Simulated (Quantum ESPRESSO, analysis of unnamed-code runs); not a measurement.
# MgO (Fm-3m):V_O, the line between charges +2/+1 (Quantum ESPRESSO), part 2 of 2

How strongly does a change of charge (+2/+1) at V_O couple to the lattice of MgO (Fm-3m)? Model: a cell of 54 host atoms with 1 O taken out.

Quantum ESPRESSO 7.5; Quantum ESPRESSO plane-wave DFT, LDA, GBRV 1.5 LDA potentials; two charge states of a defect supercell and the line between their minima.

So far: The structure; Relaxation at charge +2; Relaxation at charge +1.

## (3) Relaxation at charge +1 (continued)

Level of this step: Quantum ESPRESSO plane-wave DFT, LDA, GBRV 1.5 LDA potentials; relaxation of all atoms of a defect supercell at fixed charge in a uniform background (Quantum ESPRESSO).

The steps of the relaxation:

```tsv
step	energy less that of the first step (eV)
0	0.0000
1	-0.5479
2	-0.8016
3	-0.8446
4	-0.8589
5	-0.8633
6	-0.8649
7	-0.8660
8	-0.8666
9	-0.8669
10	-0.8671
```

The atoms that moved most (Å):

```tsv
atom	dx	dy	dz	length
Mg32	-0.020	-0.106	0.018	0.109
Mg50	-0.008	-0.005	0.108	0.108
Mg28	0.006	-0.015	-0.100	0.101
Mg34	0.100	-0.002	-0.001	0.100
Mg44	-0.094	0.001	0.028	0.098
Mg46	-0.010	0.095	-0.002	0.096
O31	0.029	0.062	-0.009	0.069
O45	-0.023	-0.035	-0.030	0.052
```

Levels next to the filling edge at the end (bands from 1, the run's own zero):

```tsv
spin	band	energy (eV)	filled by count
up	209	7.344	yes
up	210	7.772	yes
up	211	7.772	yes
up	212	7.772	yes
up	213	9.539	yes
up	214	13.312	no
up	215	14.770	no
up	216	14.770	no
up	217	14.771	no
up	218	15.613	no
down	208	7.349	yes
down	209	7.349	yes
down	210	7.780	yes
down	211	7.780	yes
down	212	7.780	yes
down	213	10.432	no
down	214	13.404	no
down	215	15.132	no
down	216	15.132	no
down	217	15.132	no
```

First to last step the energy falls by 0.867 eV; the largest move, 0.11 Å, is that of Mg32 and 1 other atom alike.

## (4) Single points along the line

The straight line between the two minima reduces the change of structure to one coordinate; points past both ends test how harmonic the wells are.

R(λ) = R₀ + λ (R₁ − R₀), centre of mass held: λ = 0 is the minimum of charge +1, λ = 1 that of charge +2. One of the runs, charge +2 at λ = 0:

Contents of pw.in:

```
&CONTROL
  calculation = 'scf'
  prefix = 'pwscf'
  outdir = './tmp'
  pseudo_dir = './pseudo'
  tprnfor = .true.
  disk_io = 'low'
/
&SYSTEM
  ibrav = 0
  nat = 53
  ntyp = 2
  ecutwfc = 45
  ecutrho = 360
  nbnd = 220
  occupations = 'smearing'
  smearing = 'fd'
  degauss = 0.00073499
  tot_charge = 2
  nosym = .true.
/
&ELECTRONS
  conv_thr = 5d-08
  electron_maxstep = 100
  mixing_beta = 0.5
  startingpot = 'file'
  startingwfc = 'file'
/
ATOMIC_SPECIES
Mg    24.3050 mg_lda_v1.4.uspp.F.UPF
O     15.9990 o_lda_v1.2.uspp.F.UPF
CELL_PARAMETERS angstrom
   0.0000000000    6.2421889378    6.2421889378
   6.2421889378    0.0000000000    6.2421889378
   6.2421889378    6.2421889378    0.0000000000
ATOMIC_POSITIONS crystal
Mg    -0.0002420746    0.0002541953   -0.0003666750
O      0.1662424529    0.1667742356    0.1660932870
[... 25 atom lines left out ...]
Mg     0.3250057488    0.3254164958    0.6743923061
[... 3 atom lines left out ...]
Mg     0.3249475781    0.6751389068    0.3248435147
[... 1 atom line left out ...]
Mg     0.3249927611    0.6749634353    0.6745410466
[... 9 atom lines left out ...]
Mg     0.6745448949    0.3255979384    0.3247393813
[... 1 atom line left out ...]
Mg     0.6745723487    0.3256274263    0.6743087867
[... 3 atom lines left out ...]
Mg     0.6745842915    0.6751856075    0.3247738365
[... 2 atom lines left out ...]
O      0.8333020260    0.8338921511    0.8331998340
K_POINTS gamma
```

The run is started by

```console
> OMP_NUM_THREADS=1 mpirun -n 4 pw.x -in pw.in > pw.out
```

Log:

```text
[shortened: banners, details of potentials and solvers, and blank lines are left out]
[banner, memory and clock lines left out]
     gamma-point specific algorithms are used
     one sub-group per band group will be used
     bravais-lattice index     =            0
     lattice parameter (alat)  =      16.6821  a.u.
     unit-cell volume          =    3282.7463 (a.u.)^3
     number of atoms/cell      =           53
     number of atomic types    =            2
     number of electrons       =       424.00
     number of Kohn-Sham states=          220
     kinetic-energy cutoff     =      45.0000  Ry
     charge density cutoff     =     360.0000  Ry
     scf convergence threshold =      5.0E-08
     mixing beta               =       0.5000
     number of iterations used =            8  plain     mixing
     Exchange-correlation= SLA  PZ   NOGX NOGC
                           (   1   1   0   0   0   0   0)
     crystal axes: (cart. coord. in units of alat)
[...]
Check: negative core charge=   -0.000002
     The initial density is read from file :
     ./tmp/pwscf.save/charge-density
     Self-consistent Calculation
     iteration #  1     ecut=    45.00 Ry     beta= 0.50
     total energy              =   -4207.38448965 Ry
     estimated scf accuracy    <      49.77692420 Ry
     iteration #  2     ecut=    45.00 Ry     beta= 0.50
[...]
total energy              =   -4224.49393423 Ry
     estimated scf accuracy    <       0.00000011 Ry
     iteration # 12     ecut=    45.00 Ry     beta= 0.50
[...]
k = 0.0000 0.0000 0.0000 (  8313 PWs)   bands (ev):
   -64.1372 -64.1355 -64.1344 -64.1336 -64.1329 -64.1325 -63.3577 -63.3539
[...]
the Fermi energy is     8.4110 ev
!    total energy              =   -4224.49393424 Ry
     estimated scf accuracy    <       0.00000002 Ry
[...]
convergence has been achieved in  12 iterations
     Forces acting on atoms (cartesian axes, Ry/au):
     atom    1 type  1   force =     0.00006398   -0.00003151    0.00020983
[...]
Total force =     0.191388     Total SCF correction =     0.000317
```

Hardware: 4 MPI ranks of Arm Neoverse V1, shared host.

Energies over each state's relaxed minimum (eV):

```tsv
λ	Q (amu½ Å)	charge +2	charge +1
-0.4	-0.441	1.0544	0.0841
0	0.000	0.5406	0.0000
0.5	0.551	0.1360	0.1306
1	1.102	0.0000	0.5162
1.4	1.542	0.0886	1.0016
```

## (5) Configuration-coordinate diagram

Each curve is fitted by a parabola E = ½ Ω² Q² through its minimum; S = relaxation energy / ħΩ.

ΔQ = 1.102 amu½ Å, ΔR = 0.236 Å, modal mass 21.9 amu.

```tsv
state	ħΩ (meV)	relaxation energy (eV)	S	largest miss (meV)
charge +2	60.9	0.541	8.88	2.4
charge +1	59.4	0.516	8.69	3.9
```

## (6) Summary of results

| Quantity | Value |
| --- | --- |
| ΔQ | 1.10 amu½ Å |
| relaxation energy of charge plus 2 | 0.54 eV |
| relaxation energy of charge plus 1 | 0.52 eV |
| Huang–Rhys factor of charge plus 1 | 8.7 |

In words: The change of charge moves the atoms by ΔQ = 1.10 amu½ Å, and the cell's lattice takes up 0.54 eV (charge +2) and 0.52 eV (charge +1). From the minimum of charge +1 to that of charge +2 the largest moves are about 0.08 Å, by 6 Mg atoms, 2.2 Å from the defect's centre. These are differences at fixed charge from uncorrected cell energies; ions beyond the cell can't answer, so in an ionic host they are too small. No level is placed here, since that needs the host's edges and a correction. Limits: one start from small random displacements, which can miss a deeper distorted minimum; one cell of 53 atoms at the zone centre, images 8.8 Å apart; that one point can miss the host's band edges, so a level near an edge may be bound by the sampling alone; LDA makes the gap too small and tends to spread out bound carriers.

[Logs are printed without paths, hosts, clocks, repeated set-up lines and the standing remarks that a program may print on its own settings, such as how far it seeks lower states.]

[Hosts, paths, dates, database ids (printed as entryN), source tags and the programs' standing remarks are cut or masked in the printed files.]
